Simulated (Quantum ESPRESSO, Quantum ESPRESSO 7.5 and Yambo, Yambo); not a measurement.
# MoSe2 (P6_3/mmc): G0W0 on several meshes in Yambo

Wanted: mesh dependence of G0W0 for MoSe2 (P6_3/mmc).

Program: Quantum ESPRESSO 7.5 and Yambo 5.3.0. Level of theory: PBE and many-body steps on it, plane waves. Results are calculated unless marked as measured.

The database entry behind the starting cell has ideal inner coordinates that were not refined, so it need not match the best structure at ambient conditions.

## (1) Starting point

It takes space group P6_3/mmc (No. 194, hexagonal). Conventional cell: a = 3.288 Å, b = 3.288 Å, c = 12.900 Å, α = 90.00°, β = 90.00°, γ = 120.00°. Nearest to Mo lie 6 Se at 2.53 Å. Nearest to Se lie 3 Mo at 2.53 Å. Farther neighbours and most contacts between anions are not listed.

Geometry: measured (diffraction); atoms relaxed with PBE. The runs that relaxed it are not among those shown.

## (2) Empty states on the mesh, 6×6×1 mesh, 296 bands

This step: Quantum ESPRESSO 7.5; DFT, PBE, plane waves, norm-conserving pseudopotentials.

The sums over transitions need many empty states on a uniform mesh; this step solves for them.

Contents of pw.in:

```
&control
  calculation = 'nscf'
  prefix = 'x'
  outdir = 'o'
  pseudo_dir = 'pseudo'
/
&system
  ibrav = 0
  nat = 6
  ntyp = 2
  ecutwfc = 104.0
  nbnd = 296
  force_symmorphic = .true.
/
&electrons
  conv_thr = 1e-9
  electron_maxstep = 80
  diago_full_acc = .true.
  diago_thr_init = 5e-6
/
ATOMIC_SPECIES
  Mo 95.95 Mo.upf
  Se 78.971 Se.upf
CELL_PARAMETERS angstrom
  3.2880000000 0.0000000000 0.0000000000
  -1.6440000000 2.8474915276 0.0000000000
  0.0000000000 0.0000000000 12.9000000000
ATOMIC_POSITIONS crystal
  Mo 0.3333333333 0.6666666667 0.2500000000
  Mo 0.6666666667 0.3333333333 0.7500000000
  Se 0.3333333333 0.6666666667 0.6202353163
  Se 0.6666666667 0.3333333333 0.1202353163
  Se 0.3333333333 0.6666666667 0.8797646837
  Se 0.6666666667 0.3333333333 0.3797646837
K_POINTS automatic
  6 6 1 0 0 0
```

On the command line:

```console
> OMP_NUM_THREADS=1 mpirun -n 4 pw.x -nk 4 -in pw.in > pw.out
```

What it wrote:

```text
Program PWSCF v.7.5 starts

     This program is part of the open-source Quantum ESPRESSO suite
     for quantum simulation of materials; please cite
         "P. Giannozzi et al., J. Phys.:Condens. Matter 21 395502 (2009);
         "P. Giannozzi et al., J. Phys.:Condens. Matter 29 465901 (2017);
         "P. Giannozzi et al., J. Chem. Phys. 152 154105 (2020);
     in publications or presentations arising from this work. More details at

     Atomic positions and unit cell read from directory:
     o/x.save/

     Message from routine setup:
[...]
-134.0470-134.0470-134.0470-134.0470-133.9988-133.9988-133.9988-133.9988
[...]
[... 25 further rows ...]
    89.5073  89.9695  90.0268  90.0350  90.2076  90.3491  90.4752  91.1939
    91.2697  91.3432  91.4518  91.8307  91.8433  92.0775  92.5323  93.0762

          k = 0.0000-0.5774 0.0000 ( 14632 PWs)   bands (ev):

     [... further k-points ...]

     highest occupied, lowest unoccupied level (ev):    13.5667   14.4100

     XML data file, pseudopotentials, collected wavefunctions

=------------------------------------------------------------------------------=
   JOB DONE.
=------------------------------------------------------------------------------=
```

Wall time 93 s (4 MPI ranks of Arm Neoverse V2, shared host); peak memory 1.8 GiB.

Numbers from this step:

```yaml
gap: 0.8434 eV
k_of_the_valence_top: 0, 0, 0
k_of_the_conduction_bottom: 0.1667, 0.1667, 0
least_direct_gap: 1.442 eV
k_points_computed: 7
lowest_point_of_the_top_converged_band_above_the_valence_top: 77.2601 eV
```

On this mesh the gap is 0.843 eV.

The density comes from a self-consistent run that is not shown.

## (3) Conversion and set-up

This step: Yambo 5.3.0; conversion and set-up on PBE, plane waves, norm-conserving pseudopotentials.

The states are converted to the many-body program's format and the q mesh is built.

On the command line:

```console
> (cd o/x.save; p2y > p2y.log; mv SAVE ../..); yambo > setup.log
```

What it wrote:

```text
 Yambo, version 5.3.0

 [02] CORE Variables Setup
 =========================

  [02.01] Unit cells
  ==================

  Cell kind             :  HCP
  Atoms in the cell     :  Mo  Se
  number of Mo atoms    :  2
  number of Se atoms    :   4

  List of atomic masses
  Mass of Mo    :  95.95000
  Mass of Se    :  78.97100

  List of atomic coordinates    : [cc]
  Mo1       : -0.31067E-09   3.5873       6.0944      order 1
  Mo2       :   3.10671   1.79366  18.28310  order 2
  Se1       : -0.31067E-09   3.5873       15.120      order 3
[...]
BZ  Q-points                                      :   36

 K/Q-points units:
 rlu = crystal or reduced units; cc = cartesian coordinates; iku = interal k-units

 Q [1]          [rlu]:  0.000000  0.000000  0.000000
 Q [2]          [rlu]: -0.41951E-17  0.16667       0.0000
 Q [3]          [rlu]: -0.83903E-17  0.33333       0.0000
 Q [4]          [rlu]:  0.12585E-16 -0.50000       0.0000
 Q [5]          [rlu]:  0.166667  0.166667  0.000000
 Q [6]          [rlu]:  0.166667  0.333333  0.000000
 Q [7]          [rlu]:  0.333333  0.333333  0.000000

  [03.01] X indexes
  =================

   [03.01.01] Sigma indexes
   ========================

 [06] Game Over & Game summary
```

## (4) 6×6×1

Now the one-shot GW correction: screening in the RPA, then the self-energy of the levels asked for.

This step: G0W0 on PBE, plane waves, norm-conserving pseudopotentials.

Contents of gw2.in:

```
HF_and_locXC
gw0
dyson
ppa
em1d
rim_cut
RandQpts= 1000000
RandGvec= 1 RL
EXXRLvcs= 104 Ry
VXCRLvcs= 416 Ry
Chimod= "HARTREE"
% BndsRnXp
 1 | 157 |
%
NGsBlkXp= 7 Ry
% LongDrXp
 1 | 1 | 1 |
%
% GbndRnge
 1 | 157 |
%
DysSolver= "n"
ExtendOut
PPAPntXp= 27.21138 eV
% QPkrange
 1 | 1 | 61 | 64 |
 5 | 5 | 61 | 64 |
 7 | 7 | 61 | 64 |
%
```

On the command line:

```console
> OMP_NUM_THREADS=2 mpirun -n 2 yambo -F gw2.in -J gw2 -C gw2 > gw2.log
```

What it wrote:

```text
 Yambo, version 5.3.0

 [02] CORE Variables Setup
 =========================

  [... cell, symmetries and grids as in the set-up ...]

  [02.05] Energies & Occupations
  ==============================

  [X] === General ===
  [X] Electronic Temperature                        :  0.000000  0.000000 [eV K]
  [X] Bosonic    Temperature                        :  0.000000  0.000000 [eV K]
  [X] Finite Temperature mode                       : no
  [X] El. density                                   :  0.10267E+25 [cm-3]
  [X] Fermi Level                                   :  13.56666 [eV]

  [X] === Gaps and Widths ===
  [X] Conduction Band Min                           :  0.843366 [eV]
  [X] Valence Band Max                              :  0.000000 [eV]
  [X] Filled Bands                                  :   62
  [X] Empty Bands                                   :   63  296
  [X] Direct Gap                                    :  1.441690 [eV]
  [X] Direct Gap localized at k                     :   7
  [X] Indirect Gap                                  :  0.843366 [eV]
  [X] Indirect Gap between kpts                     :   1   5
  [X] Last valence band width                       :  1.264845 [eV]
  [X] 1st conduction band width                     :  1.650039 [eV]

 [03] Transferred momenta grid and indexing
 ==========================================

 IBZ Q-points                                      :   7
 BZ  Q-points                                      :   36

 K/Q-points units:
 rlu = crystal or reduced units; cc = cartesian coordinates; iku = interal k-units

 Q [1]          [rlu]:  0.000000  0.000000  0.000000
 Q [2]          [rlu]: -0.41951E-17  0.16667       0.0000
 Q [3]          [rlu]: -0.83903E-17  0.33333       0.0000
 Q [4]          [rlu]:  0.12585E-16 -0.50000       0.0000
 Q [5]          [rlu]:  0.166667  0.166667  0.000000
 Q [6]          [rlu]:  0.166667  0.333333  0.000000
 Q [7]          [rlu]:  0.333333  0.333333  0.000000

 [04] Coloumb potential Random Integration (RIM)
 ===============================================

  [04.01] RIM initialization
  ==========================

  * Diagonal components only detected *

  8 x (sBL volume)        :  0.067631 [a.u.]
  sBZ random points       :  1000000
  Points outside the sBZ  :   7993074
  RL volume               :  0.304340 [a.u.]
  Integrated volume       :  0.304604 [a.u.]

  [04.02] RIM integrals
  =====================

  Gamma point sphere radius             :  0.073904 [a.u.]
  Points outside the sphere             :   799512
  [Int_sBZ(q=0) 1/q^2]*(Vol_sBZ)^(-1/3) =:  7.606587
                                 should be <:  7.795600

  Summary of Coulomb integrals for non-metallic bands |Q|[au] RIM/Bare

  Q [1] 0.100000E-4 0.975754 * Q [2] 0.194611 0.982165
  Q [5] 0.337076 0.996521 * Q [3] 0.389222 0.997663
  Q [6] 0.514892 0.999189 * Q [4] 0.583833 1.000158
  Q [7] 0.674152 0.999910

 [05] Dipoles
 ============

  [05.01] Setup: observables and procedures
  =========================================

  [WARNING] [x,Vnl] slows the Dipoles computation. To neglect it rename the ns.kb_pp file

 [06] Dynamic Dielectric Matrix (PPA)
 ====================================

 [WR./gw2//ndb.pp]---------------------------------------------------------------
  Brillouin Zone Q/K grids (IBZ/BZ)                :    7   36    7   36
  RL vectors                                       :  17459 [WF]
  Coulomb cutoff potential                         : none
  Electronic Temperature                           :  0.000000 [K]
  Bosonic    Temperature                           :  0.000000 [K]
  PPA    diel. fun.  energies                      : Perdew, Burke & Ernzerhof(X)+Perdew, Burke & Ernzerhof(C)
  wavefunctions                                    : Perdew, Burke & Ernzerhof(X)+Perdew, Burke & Ernzerhof(C)
  Global Gauge                                     : length
  X matrix size                                    :  279
  X band range                                     :    1  157
[...]
RL vectors in the sum                            :  17459
  [r,Vnl] included                                 : yes
  Field direction                                  :  0.577350E-5  0.577350E-5  0.577350E-5
  BZ energy Double Grid                            : no
  BZ energy DbGd points                            : 0
  BZ Q point size factor                           : -1.000000
  X Optical Averaged directions                    : none

 [07] Local Exchange-Correlation + Non-Local Fock
 ================================================

 [VXC] Plane waves :  116841
 [EXS] Plane waves :  14605

 QP @ state[ 1 ] K range:  1  1
 QP @ state[ 1 ] b range:   61   64
 QP @ state[ 2 ] K range:   5   5
 QP @ state[ 2 ] b range:   61   64
 QP @ state[ 3 ] K range:   7   7
 QP @ state[ 3 ] b range:   61   64

 [xc] Functional : Perdew, Burke & Ernzerhof(X)+Perdew, Burke & Ernzerhof(C)
 [xc] LIBXC used to calculate xc functional
  PP Number of Atomic Species                      :  2
  NLCC RL compoments                               :  116841
  PP Number of Atomic Species                      :  2
  NLCC RL compoments                               :  116841

 [xc] E_xc :  -116.8594 [Ha]
      E_xc :  -233.7189 [Ry]

  Local XC kind (lXC) : Perdew, Burke & Ernzerhof(X)+Perdew, Burke & Ernzerhof(C)
  Non-Local XC kind (nlXC) : Hartree-Fock

  Corrections @ K [1] :  [eV]
 <61|nlXC|61> = -16.73425 -0.10329E-16 <61|lXC|61> = -14.87751  0.18882E-15
 <62|nlXC|62> = -17.22304 -0.21239E-17 <62|lXC|62> = -16.92779 -0.18882E-15
 <63|nlXC|63> = -12.13753 -0.14744E-17 <63|lXC|63> = -16.45564 -0.18882E-15
 <64|nlXC|64> = -12.13746  0.17723E-17 <64|lXC|64> = -16.45564  0.37763E-15

  Corrections @ K [5] :  [eV]
 <61|nlXC|61> = -17.35795 -0.52183E-17 <61|lXC|61> = -16.40610 -0.12451E-24
 <62|nlXC|62> = -17.48461 -0.97887E-17 <62|lXC|62> = -16.48916  0.94408E-16
[...]
Corrections @ K [7] :  [eV]
[...]
<62|nlXC|62> = -16.81087  0.22798E-17 <62|lXC|62> = -16.65267  0.23602E-16
 <63|nlXC|63> = -13.34936 -0.31432E-18 <63|lXC|63> = -17.61159  0.18882E-15
 <64|nlXC|64> = -13.34936 -0.22794E-17 <64|lXC|64> = -17.61159  0.56645E-15

  [07.01] Hartree-Fock occupations report
  =======================================

  [Hartree-Fock] === General ===
  [Hartree-Fock] Electronic Temperature             :  0.000000  0.000000 [eV K]
  [Hartree-Fock] Bosonic    Temperature             :  0.000000  0.000000 [eV K]
  [Hartree-Fock] Finite Temperature mode            : no
  [Hartree-Fock] El. density                        :  0.10267E+25 [cm-3]
  [Hartree-Fock] Fermi Level                        :  13.56666 [eV]

  [Hartree-Fock] === Gaps and Widths ===
  [Hartree-Fock] Conduction Band Min                :  1.272962 [eV]
  [Hartree-Fock] Valence Band Max                   : -0.295258 [eV]
  [Hartree-Fock] Filled Bands                       :   62
  [Hartree-Fock] Empty Bands                        :   63  296
  [Hartree-Fock] Direct Gap                         :  1.954111 [eV]
  [Hartree-Fock] Direct Gap localized at k          :   6
  [Hartree-Fock] Indirect Gap                       :  1.568220 [eV]
  [Hartree-Fock] Indirect Gap between kpts          :   1   6
  [Hartree-Fock] Last valence band width            :  1.766932 [eV]
  [Hartree-Fock] 1st conduction band width          :  5.538558 [eV]

 [08] Dyson equation: Newton solver
 ==================================

  [08.01] G0W0 (W PPA)
  ====================

  [  GW  ] Bands range     :    1  157
  [GW/PPA] G damping       :  0.100000 [eV]

  QP @ state[ 1 ] K range:  1  1
  QP @ state[ 1 ] b range:   61   64
  QP @ state[ 2 ] K range:   5   5
  QP @ state[ 2 ] b range:   61   64
  QP @ state[ 3 ] K range:   7   7
  QP @ state[ 3 ] b range:   61   64

   Sc/G bands                                       :    1  157
   Sc/G damping                                     :  0.100000 ev
   Sc bands terminator                              : no
   Sx RL components                                 :  14605

   QP @ state[ 1 ] K range                          :  1  1
   QP @ state[ 1 ] b range                          :   61   64
   QP @ state[ 2 ] K range                          :   5   5
   QP @ state[ 2 ] b range                          :   61   64
   QP @ state[ 3 ] K range                          :   7   7
   QP @ state[ 3 ] b range                          :   61   64
   GF energies kind                                 : Perdew, Burke & Ernzerhof(X)+Perdew, Burke & Ernzerhof(C)
   GF WF`s kind                                     : Perdew, Burke & Ernzerhof(X)+Perdew, Burke & Ernzerhof(C)
   Xs energies kind                                 : Perdew, Burke & Ernzerhof(X)+Perdew, Burke & Ernzerhof(C)
   Xs WF`s kind                                     : Perdew, Burke & Ernzerhof(X)+Perdew, Burke & Ernzerhof(C)

 [11] Game Over & Game summary
```

This step gave:

* G0W0 gap on the points computed: 1.055 eV
* starting gap on the mesh: 0.8434 eV
* k of the valence top: 0, 0, 0
* k of the conduction bottom: 0.1667, 0.1667, 0
* least direct G0W0 gap on the computed points: 1.879 eV
* Z at the valence top: 0.7848
* Z at the conduction bottom: 0.7918

The gap on the mesh goes from 0.84 eV to 1.06 eV, a correction of +0.21 eV.

## (5) Empty states on the mesh, 3×3×1 mesh, 157 bands

This step: Quantum ESPRESSO 7.5; DFT, PBE, plane waves, norm-conserving pseudopotentials.

Changes to pw.in since step 2:

```diff
@@ -11,3 +11,3 @@
   ecutwfc = 104.0
-  nbnd = 296
+  nbnd = 157
   force_symmorphic = .true.
@@ -35,2 +35,2 @@
 K_POINTS automatic
-  6 6 1 0 0 0
+  3 3 1 0 0 0
```

On the command line:

```console
> OMP_NUM_THREADS=1 mpirun -n 4 pw.x -nk 4 -in pw.in > pw.out
```

What it wrote:

```text
[banner, memory and clock lines left out]
Program PWSCF v.7.5 starts

     Atomic positions and unit cell read from directory:
     o/x.save/

     Message from routine setup:
     using ibrav=0 with symmetry is DISCOURAGED, use correct ibrav instead

     Message from routine divide_et_impera:
     suboptimal parallelization: some nodes have no k-points

     G-vector sticks info

     bravais-lattice index     =            0
     lattice parameter (alat)  =       6.2134  a.u.
     unit-cell volume          =     815.0431 (a.u.)^3
     number of atoms/cell      =            6
[...]
[... 8 further rows ...]
[...]
53.9754  54.0751  54.1793  54.9569  55.0367

          k = 0.3333 0.5774 0.0000 ( 14634 PWs)   bands (ev):

  -194.5484-194.5484-194.5484-194.5484-134.0470-134.0470-134.0470-134.0470
  -134.0470-134.0470-134.0470-134.0470-133.9988-133.9988-133.9988-133.9988
[...]
20.2462  20.8327  23.2978  23.2978  23.3542  24.3330  24.3330  24.8719
     [... 8 further rows ...]
    49.5867  49.7268  50.3399  50.3399  51.2833  51.2833  51.5557  51.5557
    51.7128  51.8626  51.8626  52.9155  53.7431

     highest occupied, lowest unoccupied level (ev):    13.5667   14.7506

     XML data file, pseudopotentials, collected wavefunctions
```

Run time: 21 s. Hardware: 4 MPI ranks; peak memory 0.94 GiB; 84 s of CPU time.

Numbers from this step:

- gap: 1.184 eV
- k of the valence top: 0, 0, 0
- k of the conduction bottom: 0.3333, 0.3333, 0
- least direct gap: 1.442 eV
- k points computed: 3
- lowest point of the top converged band, above the valence top: 40.18 eV

On this mesh the gap is 1.184 eV.

## (6) Conversion and set-up

This step: Yambo 5.3.0; conversion and set-up on PBE, plane waves, norm-conserving pseudopotentials.

On the command line:

```console
> (cd o/x.save; p2y > p2y.log; mv SAVE ../..); yambo > setup.log
```

What it wrote:

```text
 Yambo, version 5.3.0

 [02] CORE Variables Setup
 =========================

  [02.01] Unit cells
  ==================

  Cell kind             :  HCP
  Atoms in the cell     :  Mo  Se
  number of Mo atoms    :  2
  number of Se atoms    :   4

  List of atomic masses
  Mass of Mo    :  95.95000
  Mass of Se    :  78.97100

  List of atomic coordinates    : [cc]
  Mo1       : -0.31067E-09   3.5873       6.0944      order 1
  Mo2       :   3.10671   1.79366  18.28310  order 2
  Se1       : -0.31067E-09   3.5873       15.120      order 3
[...]
0.000000  0.000000  0.000000  0.000000  0.000000  0.000000  0.000000  0.000000

 [03] Transferred momenta grid and indexing
 ==========================================

 IBZ Q-points                                      :  3
 BZ  Q-points                                      :   9

 K/Q-points units:
 rlu = crystal or reduced units; cc = cartesian coordinates; iku = interal k-units

 Q [1]          [rlu]:  0.000000  0.000000  0.000000
 Q [2]          [rlu]: -0.83903E-17  0.33333       0.0000
 Q [3]          [rlu]:  0.333333  0.333333  0.000000

  [03.01] X indexes
  =================

   [03.01.01] Sigma indexes
   ========================

 [06] Game Over & Game summary
```

[end of part 1 of 2]

[Paths, hosts, dates, memory and timing lines, banners, echoed tables and standing remarks are left out of the program output.]

[Logs are printed without paths, hosts, clocks, repeated set-up lines and the standing remarks that a program may print on its own settings, such as how far it seeks lower states.]

[Runs of the session that timed out or met a known fault of the program may be left out.]

[Hosts, paths, dates, database ids (printed as entryN), source tags and the programs' standing remarks are cut or masked in the printed files.]
